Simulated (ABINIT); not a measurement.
## GaS (P6_3/mmc): G0W0 in ABINIT against the plane-wave cutoff

Aim: move the plane-wave cutoff of a G0W0 run on GaS (P6_3/mmc) over a wide range.

Program: ABINIT 10.8.3. Level of theory: PBE and many-body steps on it, plane waves. Results are calculated unless marked as measured.

Most raw output is cut from this account.

## (1) Set-up

The structure is hexagonal, space group P6_3/mmc (No. 194). The conventional cell has a = 3.585 Å, b = 3.585 Å, c = 15.500 Å, α = 90.00°, β = 90.00°, γ = 120.00°. Nearest to Ga lie 3 S at 2.34 Å and 1 Ga at 2.48 Å. Nearest to S lie 3 Ga at 2.34 Å. Farther neighbours and most contacts between anions are not listed.

The cell and positions come from the Crystallography Open Database and are kept as given unless a step says otherwise.

## (2) Empty states on the mesh, 3×3×1 mesh, 471 bands

This step: ABINIT 10.8.3; DFT, PBE, plane waves, norm-conserving pseudopotentials.

The sums over transitions need many empty states on a uniform mesh; this step solves for them.

run.abi

```
acell 3*1.0 Angstrom
rprim 
  3.585000000019 -0.000000000004 0.000000000000
  -1.792500000006 3.104701072586 0.000000000000
  0.000000000000 0.000000000000 15.500000000000
ntypat 2
znucl 31 16
natom 8
typat 1 1 1 1 2 2 2 2
xred 
  0.333333333333 0.666666666667 0.170000000000
  0.666666666667 0.333333333333 0.670000000000
  0.333333333333 0.666666666667 0.330000000000
  0.666666666667 0.333333333333 0.830000000000
  0.333333333333 0.666666666667 0.600000000000
  0.666666666667 0.333333333333 0.100000000000
  0.333333333333 0.666666666667 0.900000000000
  0.666666666667 0.333333333333 0.400000000000
pp_dirpath "pseudos"
pseudos "Ga.upf, S.upf"
ecut 36
ngkpt 3 3 1
nshiftk 1
shiftk 0 0 0
kptopt 1
chksymbreak 0
iscf -2
irdden 1
istwfk *1
nband 471
nbdbuf 42
tolwfr 1e-09
nstep 60
prtvol 0
indata_prefix "in"
outdata_prefix "out"
tmpdata_prefix "tmp"
```

Launch:

```
$ OMP_NUM_THREADS=1 mpirun -n 8 abinit run.abi > log
```

Elapsed: 14 min, on 8 MPI ranks of AMD EPYC 7R43, shared host; peak memory 1.1 GiB; 1.8 h of CPU time.

This step gave:

- gap: 1.651 eV
- k of the valence top: 0, 0, 0
- k of the conduction bottom: 0, 0, 0
- least direct gap: 1.651 eV
- k points computed: 3
- lowest point of the top converged band, above the valence top: 91.0082 eV

On this mesh the gap is 1.651 eV.

The density comes from a self-consistent run that is not shown.

## (3) Empty states on the mesh, 3×3×1 mesh, 149 bands

run.abi, as its differences from that of step 2:

```diff
@@ -20,3 +20,3 @@
 pseudos "Ga.upf, S.upf"
-ecut 36
+ecut 22
 ngkpt 3 3 1
@@ -29,4 +29,4 @@
 istwfk *1
-nband 471
-nbdbuf 42
+nband 149
+nbdbuf 12
 tolwfr 1e-09
```

Wall time 46 s (8 MPI ranks); peak memory 0.65 GiB.

Numbers from this step:

```
gap                                                           : 1.528 eV
k of the valence top                                          : 0, 0, 0
k of the conduction bottom                                    : 0, 0, 0
least direct gap                                              : 1.528 eV
k points computed                                             : 3
lowest point of the top converged band, above the valence top : 32.51 eV
```

On this mesh the gap is 1.528 eV.

## (4) Empty states on the mesh, 3×3×1 mesh, 149 bands

run.abi, as its differences from that of step 3:

```diff
@@ -20,3 +20,3 @@
 pseudos "Ga.upf, S.upf"
-ecut 22
+ecut 29
 ngkpt 3 3 1
```

It took 75 s on 8 MPI ranks; peak memory 0.76 GiB; 10 min of CPU time.

This step gave:

```yaml
gap: 1.646 eV
k_of_the_valence_top: 0, 0, 0
k_of_the_conduction_bottom: 0, 0, 0
least_direct_gap: 1.646 eV
k_points_computed: 3
lowest_point_of_the_top_converged_band_above_the_valence_top: 32.14 eV
```

On this mesh the gap is 1.646 eV.

## (5) Empty states on the mesh, 3×3×1 mesh, 149 bands

run.abi, as its differences from that of step 4:

```diff
@@ -20,3 +20,3 @@
 pseudos "Ga.upf, S.upf"
-ecut 29
+ecut 45
 ngkpt 3 3 1
```

The job ended after 2.4 min (8 MPI ranks; peak memory 0.97 GiB; 19 min of CPU time).

Numbers from this step:

| Item | Value |
| --- | --- |
| gap | 1.651 eV |
| k of the valence top | 0, 0, 0 |
| k of the conduction bottom | 0, 0, 0 |
| least direct gap | 1.651 eV |
| k points computed | 3 |
| lowest point of the top converged band, above the valence top | 32.09 eV |

On this mesh the gap is 1.651 eV.

## (6) Screening, 3×3×1 mesh, 137 bands, screening to 106.1 eV

The RPA dielectric matrix is built and inverted for each q.

This step: RPA screening on PBE, plane waves, norm-conserving pseudopotentials.

run.abi, as its differences from that of step 5:

```diff
@@ -20,3 +20,3 @@
 pseudos "Ga.upf, S.upf"
-ecut 45
+ecut 22
 ngkpt 3 3 1
@@ -26,10 +26,11 @@
 chksymbreak 0
-iscf -2
-irdden 1
 istwfk *1
-nband 149
-nbdbuf 12
-tolwfr 1e-09
-nstep 60
-prtvol 0
+occopt 1
+irdwfk 1
+optdriver 3
+nband 137
+ecuteps 3.9
+inclvkb 2
+awtr 1
+symchi 1
 indata_prefix "in"
```

The job ended after 20 s (8 MPI ranks; peak memory 1.6 GiB; 2.6 min of CPU time).

This step gave:

```yaml
eps_infinity_with_local_fields_on_this_mesh_along_the_program_s_q_direction: 9.905
the_same_without_local_fields: 11.32
plasma_frequency: 24.65 eV
plane_waves_in_the_screening_matrix: 393
```

Local fields lower ε∞ by 13 %. On a Γ-centred mesh this coarse the value itself is usually too large, while a short band sum pulls it down.

## (7) 22 Ha

This step: G0W0 on PBE, plane waves, norm-conserving pseudopotentials.

run.abi, as its differences from that of step 6:

```diff
@@ -29,8 +29,15 @@
 irdwfk 1
-optdriver 3
+optdriver 4
 nband 137
+gwcalctyp 0
+ecutsigx 22
+symsigma 1
+nkptgw 1
+kptgw 
+  0.0000000000 0.0000000000 0.0000000000
+bdgw 
+  36 40
 ecuteps 3.9
-inclvkb 2
-awtr 1
-symchi 1
+irdscr 1
+ppmodel 1
 indata_prefix "in"
```

The job ended after 8.2 s (8 MPI ranks; peak memory 1.2 GiB).

Numbers from this step:

| Property | Result |
| --- | --- |
| G0W0 gap on the points computed | 2.415 eV |
| starting gap on the mesh | 1.528 eV |
| k of the valence top | 0, 0, 0 |
| k of the conduction bottom | 0, 0, 0 |
| Z at the valence top | 0.782 |
| Z at the conduction bottom | 0.795 |
| least direct G0W0 gap on the computed points | 2.415 eV |

## (8) Screening, 3×3×1 mesh, 137 bands, screening to 106.1 eV

This step: RPA screening on PBE, plane waves, norm-conserving pseudopotentials.

run.abi, as its differences from that of step 7:

```diff
@@ -20,3 +20,3 @@
 pseudos "Ga.upf, S.upf"
-ecut 22
+ecut 29
 ngkpt 3 3 1
@@ -29,15 +29,8 @@
 irdwfk 1
-optdriver 4
+optdriver 3
 nband 137
-gwcalctyp 0
-ecutsigx 22
-symsigma 1
-nkptgw 1
-kptgw 
-  0.0000000000 0.0000000000 0.0000000000
-bdgw 
-  36 40
 ecuteps 3.9
-irdscr 1
-ppmodel 1
+inclvkb 2
+awtr 1
+symchi 1
 indata_prefix "in"
```

The job ended after 27 s (8 MPI ranks; peak memory 2.2 GiB; 3.5 min of CPU time).

Numbers from this step:

```
ε∞ with local fields, on this mesh, along the program's q direction : 9.676
the same without local fields                                       : 11.07
plasma frequency                                                    : 24.65 eV
plane waves in the screening matrix                                 : 393
```

## (9) 29 Ha

The self-energy is evaluated for the states that the input lists, and the levels follow from it, in one-shot runs by the linearised quasiparticle equation.

This step: G0W0 on PBE, plane waves, norm-conserving pseudopotentials.

run.abi, as its differences from that of step 8:

```diff
@@ -29,8 +29,15 @@
 irdwfk 1
-optdriver 3
+optdriver 4
 nband 137
+gwcalctyp 0
+ecutsigx 29
+symsigma 1
+nkptgw 1
+kptgw 
+  0.0000000000 0.0000000000 0.0000000000
+bdgw 
+  36 40
 ecuteps 3.9
-inclvkb 2
-awtr 1
-symchi 1
+irdscr 1
+ppmodel 1
 indata_prefix "in"
```

Wall time 8.9 s (8 MPI ranks); peak memory 1.4 GiB; 69 s of CPU time.

Numbers from this step:

```yaml
g0w0_gap_on_the_points_computed: 2.548 eV
starting_gap_on_the_mesh: 1.646 eV
k_of_the_valence_top: 0, 0, 0
k_of_the_conduction_bottom: 0, 0, 0
z_at_the_valence_top: 0.782
z_at_the_conduction_bottom: 0.796
least_direct_g0w0_gap_on_the_computed_points: 2.548 eV
```

The gap on the mesh goes from 1.65 eV to 2.55 eV, a correction of +0.90 eV.

## (10) Screening, 3×3×1 mesh, 137 bands, screening to 106.1 eV

This step: RPA screening on PBE, plane waves, norm-conserving pseudopotentials.

run.abi, as its differences from that of step 9:

```diff
@@ -20,3 +20,3 @@
 pseudos "Ga.upf, S.upf"
-ecut 29
+ecut 36
 ngkpt 3 3 1
@@ -29,15 +29,8 @@
 irdwfk 1
-optdriver 4
+optdriver 3
 nband 137
-gwcalctyp 0
-ecutsigx 29
-symsigma 1
-nkptgw 1
-kptgw 
-  0.0000000000 0.0000000000 0.0000000000
-bdgw 
-  36 40
 ecuteps 3.9
-irdscr 1
-ppmodel 1
+inclvkb 2
+awtr 1
+symchi 1
 indata_prefix "in"
```

The job ended after 84 s (8 MPI ranks; peak memory 2.8 GiB).

Numbers from this step:

```yaml
eps_infinity_with_local_fields_on_this_mesh_along_the_program_s_q_direction: 9.668
the_same_without_local_fields: 11.06
plasma_frequency: 24.65 eV
plane_waves_in_the_screening_matrix: 393
```

## (11) 36 Ha

This step: G0W0 on PBE, plane waves, norm-conserving pseudopotentials.

run.abi, as its differences from that of step 10:

```diff
@@ -29,8 +29,15 @@
 irdwfk 1
-optdriver 3
+optdriver 4
 nband 137
+gwcalctyp 0
+ecutsigx 36
+symsigma 1
+nkptgw 1
+kptgw 
+  0.0000000000 0.0000000000 0.0000000000
+bdgw 
+  36 40
 ecuteps 3.9
-inclvkb 2
-awtr 1
-symchi 1
+irdscr 1
+ppmodel 1
 indata_prefix "in"
```

Run time: 17 s. Hardware: 8 MPI ranks; peak memory 1.9 GiB.

Numbers from this step:

```yaml
g0w0_gap_on_the_points_computed: 2.556 eV
starting_gap_on_the_mesh: 1.651 eV
k_of_the_valence_top: 0, 0, 0
k_of_the_conduction_bottom: 0, 0, 0
least_direct_g0w0_gap_on_the_computed_points: 2.556 eV
```

Against the run before, the gap moves by +0.008 eV.

## (12) Screening, 3×3×1 mesh, 137 bands, screening to 106.1 eV

This step: RPA screening on PBE, plane waves, norm-conserving pseudopotentials.

run.abi, as its differences from that of step 11:

```diff
@@ -20,3 +20,3 @@
 pseudos "Ga.upf, S.upf"
-ecut 36
+ecut 45
 ngkpt 3 3 1
@@ -29,15 +29,8 @@
 irdwfk 1
-optdriver 4
+optdriver 3
 nband 137
-gwcalctyp 0
-ecutsigx 36
-symsigma 1
-nkptgw 1
-kptgw 
-  0.0000000000 0.0000000000 0.0000000000
-bdgw 
-  36 40
 ecuteps 3.9
-irdscr 1
-ppmodel 1
+inclvkb 2
+awtr 1
+symchi 1
 indata_prefix "in"
```

The job ended after 47 s (8 MPI ranks; peak memory 3.7 GiB).

This step gave:

| Quantity | Value |
| --- | --- |
| ε∞ with local fields, on this mesh, along the program's q direction | 9.668 |
| the same without local fields | 11.06 |
| plasma frequency | 24.65 eV |
| plane waves in the screening matrix | 393 |

## (13) 45 Ha

This step: G0W0 on PBE, plane waves, norm-conserving pseudopotentials.

run.abi, as its differences from that of step 12:

```diff
@@ -29,8 +29,15 @@
 irdwfk 1
-optdriver 3
+optdriver 4
 nband 137
+gwcalctyp 0
+ecutsigx 45
+symsigma 1
+nkptgw 1
+kptgw 
+  0.0000000000 0.0000000000 0.0000000000
+bdgw 
+  36 40
 ecuteps 3.9
-inclvkb 2
-awtr 1
-symchi 1
+irdscr 1
+ppmodel 1
 indata_prefix "in"
```

Wall time 12 s (8 MPI ranks); peak memory 2.3 GiB; 94 s of CPU time.

This step gave:

```yaml
g0w0_gap_on_the_points_computed: 2.557 eV
starting_gap_on_the_mesh: 1.651 eV
k_of_the_valence_top: 0, 0, 0
k_of_the_conduction_bottom: 0, 0, 0
least_direct_g0w0_gap_on_the_computed_points: 2.557 eV
```

Against the run before, the gap moves by +0.001 eV.

## (14) The runs together

Times are wall times on 8 MPI ranks of AMD EPYC 7R43, shared host, good to a factor of about two. A run's time includes the screening step that it read.

| run | mesh | bands | screening cutoff (eV) | DFT gap (eV) | gap on the mesh (eV) | direct (eV) | ε∞ used | time |
| --- | --- | --- | --- | --- | --- | --- | --- | --- |
| 22 Ha | 3×3×1 | 137 | 106.1 | 1.528 | 2.415 | 2.415 | 9.90 | 28 s |
| 29 Ha | 3×3×1 | 137 | 106.1 | 1.646 | 2.548 | 2.548 | 9.68 | 35 s |
| 36 Ha | 3×3×1 | 137 | 106.1 | 1.651 | 2.556 | 2.556 | 9.67 | 1.7 min |
| 45 Ha | 3×3×1 | 137 | 106.1 | 1.651 | 2.557 | 2.557 | 9.67 | 59 s |

## (15) What came out

* 22 Ha: 2.415 eV
* 29 Ha: 2.548 eV
* 36 Ha: 2.556 eV
* 45 Ha: 2.557 eV
* known limits: not at the basis limit; exchange with frozen shells missing; no spin-orbit coupling; coarse k mesh

**Reading.** The setting moved: plane-wave cutoff. From 22 Ha to 45 Ha the gap moves by +0.14 eV, for 2.1 times the time. It holds to 0.03 eV from 29 Ha on. Bands and screening cutoff are coupled, so a series along one setting does not show full convergence. Bands and cutoff are finite, so the gap is not at the basis limit. The miss can reach some tenths of an eV and take either sign; the mesh is an error of its own. In the G0W0 runs levels were corrected at 1 k point alone, so a gap called «on the mesh» is the least over those, and an edge elsewhere would be missed. The 3×3×1 mesh is coarse for this cell, which bears on the long-range parts of exchange and screening. The norm-conserving file of at least one element keeps a d shell over frozen s and p shells of the same row. Exchange with those shells is missing from the self-energy, an error of 0.3 to 0.9 eV in cases checked, whose sign depends on which edge lies on those atoms. The many-body steps are scalar-relativistic: spin-orbit coupling is not in them.

[Paths, hosts, dates, memory and timing lines, banners, echoed tables and standing remarks are left out of the program output.]

[Logs are printed without paths, hosts, clocks, repeated set-up lines and the standing remarks that a program may print on its own settings, such as how far it seeks lower states.]

[Runs of the session that timed out or met a known fault of the program may be left out.]

[Hosts, paths, dates, database ids (printed as entryN), source tags and the programs' standing remarks are cut or masked in the printed files.]

[G0W0 gaps are taken among the corrected bands and points alone; a level outside them can change the order at an edge.]

[Where the unnamed code stands beside ABINIT at settings called matched, ABINIT's density can come from a denser mesh and the files from another edition; pairs whose starting gaps differed by over 0.03 eV were left out, so agreement reads better than it is.]
